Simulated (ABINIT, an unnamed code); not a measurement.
# Quasiparticle gap of CsCdF3 (Pm-3m) in ABINIT, part 3 of 3

How does a plane-wave GW calculation on CsCdF3 (Pm-3m) run from the first input to the gap?

ABINIT 10.8.3; LDA and many-body steps on it, plane waves. Known limits of the many-body steps: not at the basis limit; d shell near the gap, gap tends to lie low; no spin-orbit coupling; coarse k mesh.

So far. Step 4 (Empty states on the mesh, 2×2×2 mesh, 187 bands): On this mesh the gap is 3.083 eV. Step 5 (Screening, 2×2×2 mesh, 171 bands, screening to 176.9 eV): Local fields lower ε∞ by 9 %. On a Γ-centred mesh this coarse the value itself is usually too large, while a short band sum pulls it down.

**6. Self-energy, 2×2×2 mesh, 171 bands, screening to 176.9 eV**

The self-energy is evaluated for the states that the input lists, and the levels follow from it, in one-shot runs by the linearised quasiparticle equation.

This step: G0W0 on LDA, plane waves, norm-conserving pseudopotentials.

run.abi reads:

```
acell 3*1.0 Angstrom
rprim 
  4.486810680000 0.000000000000 0.000000000000
  0.000000000000 4.486810680000 0.000000000000
  0.000000000000 0.000000000000 4.486810680000
ntypat 3
znucl 55 48 9
natom 5
typat 1 2 3 3 3
xred 
  0.000000000000 0.000000000000 0.000000000000
  0.500000000000 0.500000000000 0.500000000000
  0.000000000000 0.500000000000 0.500000000000
  0.500000000000 0.000000000000 0.500000000000
  0.500000000000 0.500000000000 0.000000000000
pp_dirpath "pseudos"
pseudos "Cs.upf, Cd.upf, F.upf"
ecut 47
ngkpt 2 2 2
nshiftk 1
shiftk 0 0 0
kptopt 1
chksymbreak 0
istwfk *1
occopt 1
irdwfk 1
optdriver 4
nband 171
gwcalctyp 0
ecutsigx 47
symsigma 1
nkptgw 2
kptgw 
  0.5000000000 0.5000000000 0.5000000000
  0.0000000000 0.0000000000 0.0000000000
bdgw 
  24 28
  23 28
ecuteps 6.5
irdscr 1
ppmodel 1
indata_prefix "in"
outdata_prefix "out"
tmpdata_prefix "tmp"
```

The run is started by

```console
$ OMP_NUM_THREADS=1 mpirun -n 4 abinit run.abi > log
```

Numbers of over 12 decimals in the logs are rounded to 6 here.

The log of the run:

```text
.Version 10.8.3 of ABINIT. v10.8.2 released Aug 2026.

 Symmetries : space group Pm -3 m (#221); Bravais cP (primitive cubic)
[... echo of the input left out ...]
== DATASET  1 ==================================================================
-   mpi_nproc: 4, omp_nthreads: 1 (-1 if OMP is not activated)

--- !DatasetInfo
iteration_state: {dtset: 1, }
dimensions: {natom: 5, nkpt: 4, mband: 171, nsppol: 1, nspinor: 1, nspden: 1, mpw: 9448, }
cutoff_energies: {ecut:  47.0, pawecutdg:  -1.0, }
electrons: {nelect:   5.00000000E+01, charge:   0.00000000E+00, occopt:   1.00000000E+00, tsmear:   1.00000000E-02, }

 SIGMA: Calculation of the GW corrections

 Based on a program developped by R.W. Godby, V. Olevano, G. Onida, and L. Reining.
 Incorporated in ABINIT by V. Olevano, G.-M. Rignanese, and M. Torrent.
.Using double precision arithmetic ; gwpc =  8

[... cell and pseudopotentials left out ...]
--------------------------------------------------------------------------------

 ==== K-mesh for the wavefunctions ====
 Number of points in the irreducible wedge :     4
[... list of points left out ...]
 Together with 48 symmetry operations and time-reversal symmetry
 yields     8 points in the full Brillouin Zone.

 ==== Q-mesh for screening function ====
 Number of points in the irreducible wedge :     4
[... list of points left out ...]
 Together with 48 symmetry operations and time-reversal symmetry
 yields     8 points in the full Brillouin Zone.

 vcoul_init : cutoff-mode = AUXILIARY_FUNCTION
 q-points for optical limit:   1
     1)      0.000010    0.000020    0.000030
 setmesh: FFT mesh size selected  =    54x   54x   54
          total number of points  =       157464

 Number of electrons calculated from density =   50.0000; Expected =   50.0000
 average of density, n =  0.082028
 r_s =    1.4277
 omega_plasma =   27.6271 [eV]

 === KS Band Gaps ===
  >>>> For spin  1
   Minimum direct gap =   4.1725 [eV], located at k-point      :   0.0000  0.0000  0.0000
   Fundamental gap    =   3.0826 [eV], Top of valence bands at :   0.5000  0.5000  0.5000
                                       Bottom of conduction at :   0.0000  0.0000  0.0000
 SIGMA fundamental parameters:
 PLASMON POLE MODEL  1
 number of plane-waves for SigmaX                 9435
 number of plane-waves for SigmaC and W            461
 number of plane-waves for wavefunctions          9435
 number of bands                                   171
 number of independent spin polarizations            1
 number of spinorial components                      1
 number of k-points in IBZ                           4
 number of q-points in IBZ                           4
 number of symmetry operations                      48
 number of k-points in BZ                            8
 number of q-points in BZ                            8
 number of frequencies for dSigma/dE                 9
 frequency step for dSigma/dE [eV]                0.25
 number of omega for Sigma on real axis              0
 max omega for Sigma on real axis  [eV]           0.00
 zcut for avoiding poles [eV]                     0.10

 EPSILON^-1 parameters (SCR file):
 dimension of the eps^-1 matrix on file            461
 dimension of the eps^-1 matrix used               461
 number of plane-waves for wavefunctions          9435
 number of bands                                   171
 number of q-points in IBZ                           4
 number of frequencies                               2
 number of real frequencies                          1
 number of imag frequencies                          1

 matrix elements of self-energy operator (all in [eV])

 Perturbative Calculation

--- !SelfEnergy_ee
iteration_state: {dtset: 1, }
kpoint     : [   0.500,    0.500,    0.500, ]
spin       : 1
KS_gap     :    7.032
QP_gap     :    9.771
Delta_QP_KS:    2.739
data: !SigmaeeData |
     Band     E0 <VxcDFT>   SigX SigC(E0)      Z dSigC/dE  Sig(E)    E-E0       E
       24   1.776 -25.210 -31.721   5.054   0.803  -0.245 -26.380  -1.170   0.606
       25   1.776 -25.210 -31.721   5.054   0.803  -0.245 -26.380  -1.170   0.606
       26   8.808 -10.170  -5.012  -3.353   0.870  -0.150  -8.600   1.570  10.377
       27   8.808 -10.170  -5.012  -3.353   0.870  -0.150  -8.600   1.570  10.377
       28   8.808 -10.170  -5.012  -3.353   0.870  -0.150  -8.600   1.570  10.377

--- !SelfEnergy_ee
iteration_state: {dtset: 1, }
kpoint     : [   0.000,    0.000,    0.000, ]
spin       : 1
KS_gap     :    4.172
QP_gap     :    7.386
Delta_QP_KS:    3.213
data: !SigmaeeData |
     Band     E0 <VxcDFT>   SigX SigC(E0)      Z dSigC/dE  Sig(E)    E-E0       E
       23   0.686 -21.440 -28.669   5.407   0.786  -0.272 -22.873  -1.433  -0.747
       24   0.686 -21.440 -28.669   5.407   0.786  -0.272 -22.873  -1.433  -0.747
       25   0.686 -21.440 -28.669   5.407   0.786  -0.272 -22.873  -1.433  -0.747
       26   4.858 -12.789  -7.394  -3.333   0.863  -0.159 -11.009   1.780   6.638
       27   9.186  -8.532  -3.718  -3.262   0.878  -0.139  -7.170   1.362  10.548
       28   9.186  -8.532  -3.718  -3.262   0.878  -0.139  -7.170   1.362  10.548

== END DATASET(S) ==============================================================
================================================================================

 -outvars: echo values of variables after computation  --------
           etotal      0.0000000000E+00
            nband         171
             nkpt           4
          spgroup         221
 [... the other variables as echoed above ...]

 Calculation completed.
```

Numbers from this step:

```yaml
g0w0_gap_on_the_points_computed: 6.032 eV
starting_gap_on_the_mesh: 3.083 eV
k_of_the_valence_top: 0.5, 0.5, 0.5
k_of_the_conduction_bottom: 0, 0, 0
z_at_the_valence_top: 0.803
z_at_the_conduction_bottom: 0.863
least_direct_g0w0_gap_on_the_computed_points: 7.385 eV
```

The gap on the mesh goes from 3.08 eV to 6.03 eV, a correction of +2.95 eV.

Limits: finite bands, cutoff and mesh; d shell near the gap, gap tends to lie low; no spin-orbit coupling; coarse k mesh. v1 is the top filled band, c1 the lowest empty one. Levels before and after the correction, in eV, zero at the valence-band top of each column:

```tsv
	conduction bottom	valence top
Kohn-Sham	3.08	0.00
G0W0	6.03	0.00
```

```tsv
	level	energy (eV)
Kohn-Sham	(0.5 0.5 0.5) v2-v1	0.000
Kohn-Sham	(0.5 0.5 0.5) c1-c3	7.032
Kohn-Sham	Γ v3-v1	-1.090
Kohn-Sham	Γ c1	3.083
Kohn-Sham	Γ c2-c3	7.410
G0W0	(0.5 0.5 0.5) v2-v1	0.000
G0W0	(0.5 0.5 0.5) c1-c3	9.771
G0W0	Γ v3-v1	-1.353
G0W0	Γ c1	6.032
G0W0	Γ c2-c3	9.942
```

**8. Outcome**

| Item | Value |
| --- | --- |
| LDA gap | 3.08 eV, indirect |
| G0W0 gap on the mesh | 6.03 eV |
| GW settings | 2×2×2 mesh, 171 bands, screening to 176.9 eV, Godby-Needs plasmon pole |
| known limits | not at the basis limit; d shell near the gap, gap tends to lie low; no spin-orbit coupling; coarse k mesh |

G0W0 moves the gap on the mesh from 3.08 eV to 6.03 eV (+2.95 eV), with Z of 0.80 and 0.86 at the edges. Local fields lower the RPA ε∞ on this mesh from 2.98 to 2.72; a Γ-centred mesh this coarse tends to raise both, most where the direct gap is narrow, while a short band sum lowers them. Only 2 of the mesh's irreducible points were corrected, so a valley elsewhere could overtake. Bands and cutoff are finite, so the gap is not at the basis limit. The miss can reach some tenths of an eV and take either sign; the mesh is an error of its own. In the G0W0 run levels were corrected at 2 k points alone, so a gap called «on the mesh» is the least over those, and an edge elsewhere would be missed. The 2×2×2 mesh is coarse for this cell, which bears on the long-range parts of exchange and screening. This is the ideal cubic cell; many perovskites, halides above all, are cubic only on average, and local tilts or off-centring can widen the gap. A d shell, filled or nearly so, lies near the gap. One-shot GW converges very slowly in bands there, not always from below, and on a semilocal start the gap tends to come out low; starts rich in exact exchange can overshoot instead. The many-body steps are scalar-relativistic: spin-orbit coupling is not in them.

[Paths, hosts, dates, memory and timing lines, banners, echoed tables and standing remarks are left out of the program output.]

[Logs are printed without paths, hosts, clocks, repeated set-up lines and the standing remarks that a program may print on its own settings, such as how far it seeks lower states.]

[Runs of the session that timed out or met a known fault of the program may be left out.]

[Hosts, paths, dates, database ids (printed as entryN), source tags and the programs' standing remarks are cut or masked in the printed files.]

[G0W0 gaps are taken among the corrected bands and points alone; a level outside them can change the order at an edge.]

[Where the unnamed code stands beside ABINIT at settings called matched, ABINIT's density can come from a denser mesh and the files from another edition; pairs whose starting gaps differed by over 0.03 eV were left out, so agreement reads better than it is.]
